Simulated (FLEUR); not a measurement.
# Collinear magnetic orders of HoClO with FLEUR

A self-consistent run ends on one state, which hangs on the start. Several orders of HoClO are started in FLEUR and their energies compared.

Program: FLEUR MaX-R8.1. Level of theory: PBE with U = 6 eV on Ho f; all-electron FLAPW, Dirac cores, scalar-relativistic bands. Results are calculated unless marked as measured.

## Step 1: Set-up

Symmetry: P4/nmm, No. 129, tetragonal system. The conventional cell has a = 3.893 Å, b = 3.893 Å, c = 6.602 Å, α = 90.00°, β = 90.00°, γ = 90.00°. Ho has 4 O at 2.25 Å and 6 Cl at 3.04 to 3.57 Å and 4 Ho at 3.55 Å nearest. Nearest to Cl lie 6 Ho at 3.04 to 3.57 Å and 4 O at 3.12 Å. Nearest to O lie 4 Ho at 2.25 Å. Farther neighbours and most contacts between anions are not listed.

As a file:

```cif
data_structure
_symmetry_space_group_name_H-M 'P 1'
_symmetry_Int_Tables_number 1
_cell_length_a 3.8930
_cell_length_b 3.8930
_cell_length_c 6.6020
_cell_angle_alpha 90.000
_cell_angle_beta 90.000
_cell_angle_gamma 90.000
_cell_volume 100.06
loop_
_atom_site_label
_atom_site_type_symbol
_atom_site_fract_x
_atom_site_fract_y
_atom_site_fract_z
_atom_site_occupancy
Ho1 Ho 0.00000 0.50000 0.17000 1
Ho2 Ho 0.50000 0.00000 0.83000 1
Cl3 Cl 0.00000 0.50000 0.63000 1
Cl4 Cl 0.50000 0.00000 0.37000 1
O5 O 0.00000 0.00000 0.00000 1
O6 O 0.50000 0.50000 0.00000 1
```

## Step 2: Start 1: ferro ++

The parallel start is the test of whether parallel moments hold. The U counters the self-interaction that shrinks the moments of a localised shell.

The file n_mmp_mat seeds the f occupations with whole cubic orbitals by Hund's first rule, so that the U acts from the first pass. inpgen writes inp.xml from crystal.txt; cutoffs, mixing, functional, smearing and local orbitals are then set in the file. The k list default-1 (kpts.xml, not shown) is a Γ-centred 6×6×6 mesh; where the ranks do not divide the number of points, some are split in two of half the weight.

inp.xml reads:

```
<?xml version="1.0" encoding="UTF-8" standalone="no"?>
<fleurInput fleurInputVersion="0.39">
   <comment>
      HoClO
   </comment>
   <calculationSetup>
      <cutoffs Kmax="4.03" Gmax="12.1" GmaxXC="12.1" numbands="0"/>
      <scfLoop itmax="130" minDistance="0.0001" maxIterBroyd="15" imix="Anderson" alpha="0.05" precondParam="0.0" spinf="2.0" sdNocoIR="T"/>
      <coreElectrons ctail="T" frcor="F" kcrel="0" coretail_lmax="0"/>
      <xcFunctional name="pbe" relativisticCorrections="F"/>
      <magnetism jspins="2"/>
      <soc l_soc="F" theta="0.0" phi="0.0" spav="F"/>
      <expertModes spex="0" secvar="F"/>
      <geometryOptimization l_f="F" forcealpha="1.0" forcemix="BFGS" epsdisp="0.00001" epsforce="0.00001"/>
      <ldaU l_linMix="F" mixParam="0.05" spinf="1.0"/>
   </calculationSetup>
   <cell>
      <bzIntegration valenceElectrons="68.0" mode="hist" fermiSmearingEnergy="0.00293995">
         <kPointListSelection listName="default-1"/>
         <xi:include xmlns:xi="http://www.w3.org/2001/XInclude" href="kpts.xml"> </xi:include>
      </bzIntegration>
      <xi:include xmlns:xi="http://www.w3.org/2001/XInclude" href="sym.xml"> </xi:include>
      <bulkLattice scale="1.0">
         <bravaisMatrix>
            <row-1>    7.3567038030677994     0.0000000000000000     0.0000000000000000</row-1>
            <row-2>    0.0000000000000000     7.3567038030677994     0.0000000000000000</row-2>
            <row-3>    0.0000000000000000     0.0000000000000000    12.4759718746092005</row-3>
         </bravaisMatrix>
      </bulkLattice>
   </cell>
   <atomSpecies>
      <species name="Holmium (H4.001" element="Ho" atomicNumber="67">
         <mtSphere radius="2.64" gridPoints="873" logIncrement="0.015"/>
         <atomicCutoffs lmax="10" lnonsphr="8"/>
         <electronConfig flipSpins="F">
            <coreConfig>(1s1/2) (2s1/2) (2p1/2) (2p3/2) (3s1/2) (3p1/2) (3p3/2) (4s1/2) (3d3/2) (3d5/2) (4p1/2) (4p3/2) (4d3/2) (4d5/2)</coreConfig>
            <valenceConfig>(5s1/2) (5p1/2) (5p3/2) (6s1/2) (4f5/2) (4f7/2)</valenceConfig>
            <stateOccupation state="(4f5/2)" spinUp="3.0" spinDown="1.7142857142857"/>
            <stateOccupation state="(4f7/2)" spinUp="4.0" spinDown="2.2857142857143"/>
         </electronConfig>
         <energyParameters s="6" p="6" d="5" f="4"/>
         <ldaU l="3" U="6.0" J="0.0" l_amf="F"/>
         <lo type="SCLO" l="0" n="5" eDeriv="0"/>
         <lo type="SCLO" l="1" n="5" eDeriv="0"/>
      </species>
      <species name="Chlorine (Cl)" element="Cl" atomicNumber="17">
         <mtSphere radius="2.8" gridPoints="925" logIncrement="0.013"/>
         <atomicCutoffs lmax="10" lnonsphr="8"/>
         <electronConfig flipSpins="F">
            <coreConfig>(1s1/2) (2s1/2) (2p1/2) (2p3/2)</coreConfig>
            <valenceConfig>(3s1/2) (3p1/2) (3p3/2)</valenceConfig>
            <stateOccupation state="(3p1/2)" spinUp="0.833333" spinDown="0.833333"/>
            <stateOccupation state="(3p3/2)" spinUp="1.666667" spinDown="1.666667"/>
         </electronConfig>
         <energyParameters s="3" p="3" d="3" f="4"/>
      </species>
      <species name="Oxygen (O)" element="O" atomicNumber="8">
         <mtSphere radius="1.49" gridPoints="493" logIncrement="0.021"/>
         <atomicCutoffs lmax="6" lnonsphr="4"/>
         <electronConfig flipSpins="F">
            <coreConfig>(1s1/2)</coreConfig>
            <valenceConfig>(2s1/2) (2p1/2) (2p3/2)</valenceConfig>
            <stateOccupation state="(2p1/2)" spinUp="0.666667" spinDown="0.666667"/>
            <stateOccupation state="(2p3/2)" spinUp="1.333333" spinDown="1.333333"/>
         </electronConfig>
         <energyParameters s="2" p="2" d="3" f="4"/>
      </species>
   </atomSpecies>
   <atomGroups>
      <atomGroup species="Holmium (H4.001">
         <relPos label="                   1">-1.000/4.000 1.000/4.000 .1700000000</relPos>
         <relPos label="                   2">1.000/4.000 -1.000/4.000 -.1700000000</relPos>
         <force calculate="T" relaxXYZ="TTT"/>
      </atomGroup>
      <atomGroup species="Chlorine (Cl)">
         <relPos label="                   3">-1.000/4.000 1.000/4.000 -.3700000000</relPos>
         <relPos label="                   4">1.000/4.000 -1.000/4.000 .3700000000</relPos>
         <force calculate="T" relaxXYZ="TTT"/>
      </atomGroup>
      <atomGroup species="Oxygen (O)">
         <relPos label="                   5">-1.000/4.000 -1.000/4.000 .0000000000</relPos>
         <relPos label="                   6">1.000/4.000 1.000/4.000 .0000000000</relPos>
         <force calculate="T" relaxXYZ="TTT"/>
      </atomGroup>
   </atomGroups>
   <output dos="F" band="F" slice="F">
      <bandDOS minEnergy="-.5*Htr" maxEnergy="0.5*Htr" sigma="0.015" storeEVData="T"/>
      <plotting iplot="0" polar="F">
         <plot TwoD="T" vec1="  1.0  0.0  0.0" vec2="  0.0  1.0  0.0" vec3="  0.0  0.0  1.0" zero="  0.0  0.0  0.0" file="plot"/>
      </plotting>
      <moessbauerParams electricFieldGradient="F" isomerShift="F" coreHyperfine="F" valenceHyperfine="F"/>
   </output>
</fleurInput>
```

crystal.txt reads:

```
HoClO
&input film=F cartesian=F /
3.89300000000  0.00000000000  0.00000000000
0.00000000000  3.89300000000  0.00000000000
0.00000000000  0.00000000000  6.60200000000
1.8897261246
1.0 1.0 1.0

6
67 0.00000000000  0.50000000000  0.17000000000 : 4.001
67 0.50000000000  0.00000000000  0.83000000000 : 4.001
17 0.00000000000  0.50000000000  0.63000000000
17 0.50000000000  0.00000000000  0.37000000000
8 0.00000000000  0.00000000000  0.00000000000
8 0.50000000000  0.50000000000  0.00000000000

&kpt div1=6 div2=6 div3=6 gamma=T /
```

Command:

```bash
> OMP_NUM_THREADS=1 inpgen -f crystal.txt > inpgen.log  # inp.xml is then edited as shown
> OMP_NUM_THREADS=1 mpirun -n 4 fleur_MPI > fleur.log
```

Log:

```text
Welcome to FLEUR        (www.flapw.de)
      MaX-Release 8.1          (www.max-centre.eu)

 ========== k-point set info ==========
 Selected k-point list: default-1
 k-point list type: mesh
 6 x 6 x 6
 Number of k points: 40

 ------------Calculation Setup---------------------------
 Number of MPI-tasks      :            4
 Number of PE/node        :            4
 Number of OMP-threads    :            1
 k-points in parallel     :            4
 pe's per k-point         :            1
 No of k-point loops      :           10
 Eigenvalue solver        :       lapack
 Number of basis functions:          796
 Approximate size of matrices (H+S) per k-point:         0.009 GB
 --------------------------------------------------------
 Iteration:     1   Distance:      53.02496612 me/bohr^3
 Iteration:     2   Distance:      47.87854159 me/bohr^3
 Iteration:     3   Distance:      36.63981319 me/bohr^3
 Iteration:     4   Distance:      24.31470833 me/bohr^3
 Iteration:     5   Distance:       7.61920371 me/bohr^3
 Iteration:     6   Distance:       4.05003674 me/bohr^3
 Iteration:     7   Distance:       2.64604131 me/bohr^3
 Iteration:     8   Distance:       0.86383360 me/bohr^3
 Iteration:     9   Distance:       0.35717807 me/bohr^3
 Iteration:    10   Distance:       0.28248498 me/bohr^3
 Iteration:    11   Distance:       0.15867190 me/bohr^3
 Iteration:    12   Distance:       0.02805951 me/bohr^3
 Iteration:    13   Distance:       0.02322340 me/bohr^3
 Iteration:    14   Distance:       0.01305170 me/bohr^3
 Iteration:    15   Distance:       0.01118791 me/bohr^3
 Iteration:    16   Distance:       0.01004556 me/bohr^3
 Iteration:    17   Distance:       0.00338656 me/bohr^3
 Iteration:    18   Distance:       0.00189875 me/bohr^3
 Iteration:    19   Distance:       0.00072912 me/bohr^3
 Iteration:    20   Distance:       0.00037950 me/bohr^3
 Iteration:    21   Distance:       0.00032071 me/bohr^3
 Iteration:    22   Distance:       0.00020708 me/bohr^3
 Iteration:    23   Distance:       0.00012807 me/bohr^3
 Iteration:    24   Distance:       0.00004448 me/bohr^3

 ********************************************************************
 Run finished successfully
 Stop message:
   all done
 ********************************************************************

--- out.xml (last complete iteration) ---
<iteration numberForCurrentRun="   24" overallNumber="   24">
         [... left out ...]
         <bandgap value="3.7821995541" units="eV"/>
         <sumValenceSingleParticleEnergies value="-7.8269662106" units="Htr"/>
         <FermiEnergy value="0.2642456416" units="Htr"/>
         <valenceDensity>
            <mtCharges spin="1">
               <mtCharge atomType="1" total="11.4497964" s="1.0678616" p="2.9924893" d="0.3575254" f="7.0126398"/>
               <mtCharge atomType="2" total="3.4915336" s="0.9607397" p="2.4940858" d="0.0279427" f="0.0061292"/>
               <mtCharge atomType="3" total="2.4268019" s="0.7414080" p="1.6821781" d="0.0027051" f="0.0004233"/>
            </mtCharges>
            <mtCharges spin="2">
               <mtCharge atomType="1" total="7.4546984" s="1.0636371" p="2.9810274" d="0.3350963" f="3.0556025"/>
               <mtCharge atomType="2" total="3.4941925" s="0.9606736" p="2.4973569" d="0.0275258" f="0.0060899"/>
               <mtCharge atomType="3" total="2.4331195" s="0.7426630" p="1.6874194" d="0.0025780" f="0.0003844"/>
            </mtCharges>
            <spinDependentCharge spin="1" total="38.0000000" interstitial="3.2637362" mtSpheres="34.7362638"/>
            <spinDependentCharge spin="2" total="30.0000000" interstitial="3.2359792" mtSpheres="26.7640208"/>
            <totalCharge value="68.0000000000"/>
         </valenceDensity>
         [... left out ...]
         <allElectronCharges>
            <spinDependentCharge spin="1" total="96.0000000" interstitial="3.2637449" mtSpheres="92.7362551"/>
            <spinDependentCharge spin="2" total="88.0000000" interstitial="3.2359891" mtSpheres="84.7640109"/>
            <totalCharge value="183.9999999782"/>
         </allElectronCharges>
         <magneticMomentsInMTSpheres units="muBohr">
            <globalMagMoment atomType="1" vec="0.00000   0.00000   3.99510"/>
            <localMagMoment atomType="1" vec="0.00000   0.00000   3.99510"/>
            <globalMagMoment atomType="2" vec="0.00000   0.00000  -0.00266"/>
            <localMagMoment atomType="2" vec="0.00000   0.00000  -0.00266"/>
            <globalMagMoment atomType="3" vec="0.00000   0.00000  -0.00632"/>
            <localMagMoment atomType="3" vec="0.00000   0.00000  -0.00632"/>
         </magneticMomentsInMTSpheres>
         <moessbauerParams unitsHFF="kG" unitsIS="e/bohr^3" unitsEFG="Htr/bohr^2">
         </moessbauerParams>
         <totalEnergy value="   -26331.1000573278" units="Htr">
            <sumOfEigenvalues value="   -16088.5531954246">
               <coreElectrons value="-16080.7262292140"/>
               <valenceElectrons value="-7.8269662106"/>
            </sumOfEigenvalues>
            <densityCoulombPotentialIntegral value="-44152.8986476746"/>
            <densityEffectivePotentialIntegral value="-44958.9521278995"/>
            <chargeDenXCDenIntegral value="-617.3912438941"/>
            <FockExchangeEnergyValence value="0.0000000000"/>
            <FockExchangeEnergyCore value="0.0000000000"/>
            <atomTypeDependentContributions atomType="1">
               <electronNucleiInteractionDifferentMTs value="31145.4383140980"/>
               <MadelungTerm value="-70.9569490098"/>
            </atomTypeDependentContributions>
            <atomTypeDependentContributions atomType="2">
               <electronNucleiInteractionDifferentMTs value="1103.0924052047"/>
               <MadelungTerm value="-7.2176602537"/>
            </atomTypeDependentContributions>
            <atomTypeDependentContributions atomType="3">
               <electronNucleiInteractionDifferentMTs value="174.8286916568"/>
               <MadelungTerm value="-8.3362821530"/>
            </atomTypeDependentContributions>
            <dftUCorrection value="-2.2118803049"/>
            <tkbTimesEntropy value="0.0000000000"/>
            <freeEnergy value="-26331.1000573278"/>
            <extrapolationTo0K value="-26331.1000573278"/>
         </totalEnergy>
         <ldaUDensityMatrix>
            <densityMatrixFor spin="1" atomType="1" uIndex="1" l="3" U="6.00000000" J="0.00000000">
               (+1.00227,+0.00000) (+0.00000,+0.00000) (+0.00000,+0.00000) (+0.00000,+0.00000) (+0.00087,+0.00000) (+0.00000,+0.00000) (+0.00000,+0.00000)
               (+0.00000,+0.00000) (+1.00452,+0.00000) (+0.00000,+0.00000) (+0.00000,+0.00000) (+0.00000,+0.00000) (+0.00395,+0.00000) (+0.00000,+0.00000)
               (+0.00000,+0.00000) (+0.00000,+0.00000) (+0.99852,+0.00000) (+0.00000,+0.00000) (+0.00000,+0.00000) (+0.00000,+0.00000) (+0.00087,+0.00000)
               (+0.00000,+0.00000) (+0.00000,+0.00000) (+0.00000,+0.00000) (+1.00202,+0.00000) (+0.00000,+0.00000) (+0.00000,+0.00000) (+0.00000,+0.00000)
               (+0.00087,+0.00000) (+0.00000,+0.00000) (+0.00000,+0.00000) (+0.00000,+0.00000) (+0.99852,+0.00000) (+0.00000,+0.00000) (+0.00000,+0.00000)
               (+0.00000,+0.00000) (+0.00395,+0.00000) (+0.00000,+0.00000) (+0.00000,+0.00000) (+0.00000,+0.00000) (+1.00452,+0.00000) (+0.00000,+0.00000)
               (+0.00000,+0.00000) (+0.00000,+0.00000) (+0.00087,+0.00000) (+0.00000,+0.00000) (+0.00000,+0.00000) (+0.00000,+0.00000) (+1.00227,+0.00000)
            </densityMatrixFor>
            <densityMatrixFor spin="2" atomType="1" uIndex="1" l="3" U="6.00000000" J="0.00000000">
               (+0.37871,+0.00000) (+0.00000,+0.00000) (+0.00000,+0.00000) (+0.00000,+0.00000) (-0.47484,+0.00000) (+0.00000,+0.00000) (+0.00000,+0.00000)
               (+0.00000,+0.00000) (+0.50870,+0.00000) (+0.00000,+0.00000) (+0.00000,+0.00000) (+0.00000,+0.00000) (+0.49863,+0.00000) (+0.00000,+0.00000)
               (+0.00000,+0.00000) (+0.00000,+0.00000) (+0.63335,+0.00000) (+0.00000,+0.00000) (+0.00000,+0.00000) (+0.00000,+0.00000) (-0.47484,+0.00000)
               (+0.00000,+0.00000) (+0.00000,+0.00000) (+0.00000,+0.00000) (+0.01408,+0.00000) (+0.00000,+0.00000) (+0.00000,+0.00000) (+0.00000,+0.00000)
               (-0.47484,+0.00000) (+0.00000,+0.00000) (+0.00000,+0.00000) (+0.00000,+0.00000) (+0.63335,+0.00000) (+0.00000,+0.00000) (+0.00000,+0.00000)
               (+0.00000,+0.00000) (+0.49863,+0.00000) (+0.00000,+0.00000) (+0.00000,+0.00000) (+0.00000,+0.00000) (+0.50870,+0.00000) (+0.00000,+0.00000)
               (+0.00000,+0.00000) (+0.00000,+0.00000) (-0.47484,+0.00000) (+0.00000,+0.00000) (+0.00000,+0.00000) (+0.00000,+0.00000) (+0.37871,+0.00000)
            </densityMatrixFor>
         </ldaUDensityMatrix>
         <ldaUDensityMatrixConvergence>
            <distance spin="1" distance="0.000000"/>
            <distance spin="2" distance="0.000001"/>
         </ldaUDensityMatrixConvergence>
         <densityConvergence units="me/bohr^3">
            <chargeDensity spin="1" distance="0.0000221158"/>
            <chargeDensity spin="2" distance="0.0000351015"/>
            <overallChargeDensity distance="0.0000382591"/>
            <spinDensity distance="0.0000444825"/>
         </densityConvergence>
      </iteration>
```

Wall time 91 s (4 MPI ranks of Intel Xeon 6975P-C (Granite Rapids), shared host); peak memory 0.43 GiB.

Spin moment in the muffin-tin sphere by atom:

```csv
atom,spin moment in the muffin-tin sphere (μB)
Ho1,4.00
Ho2,4.00
Cl3,0.00
Cl4,0.00
O5,-0.01
O6,-0.01
```

Numbers from this step:

```yaml
free_energy: -716505.7339 eV
program_s_band_gap_on_this_mesh_in_a_metal_only_a_level_spacing: 3.782 eV
magnetization: 8 μB
final_state: ferromagnetic
```

After 24 cycles the largest moment stands at 4.00 μB.

[end of part 1 of 3]

[Logs and program files are shortened in this print: banners, set-up blocks, solver, clock and traceback lines can be left out without a mark of their own.]

[Logs are printed without paths, hosts, clocks, repeated set-up lines and the standing remarks that a program may print on its own settings, such as how far it seeks lower states.]

[Hosts, paths, dates, database ids (printed as entryN), source tags and the programs' standing remarks are cut or masked in the printed files.]

[Where a cell is said to come from a database of computed structures, the database is the Materials Project.]
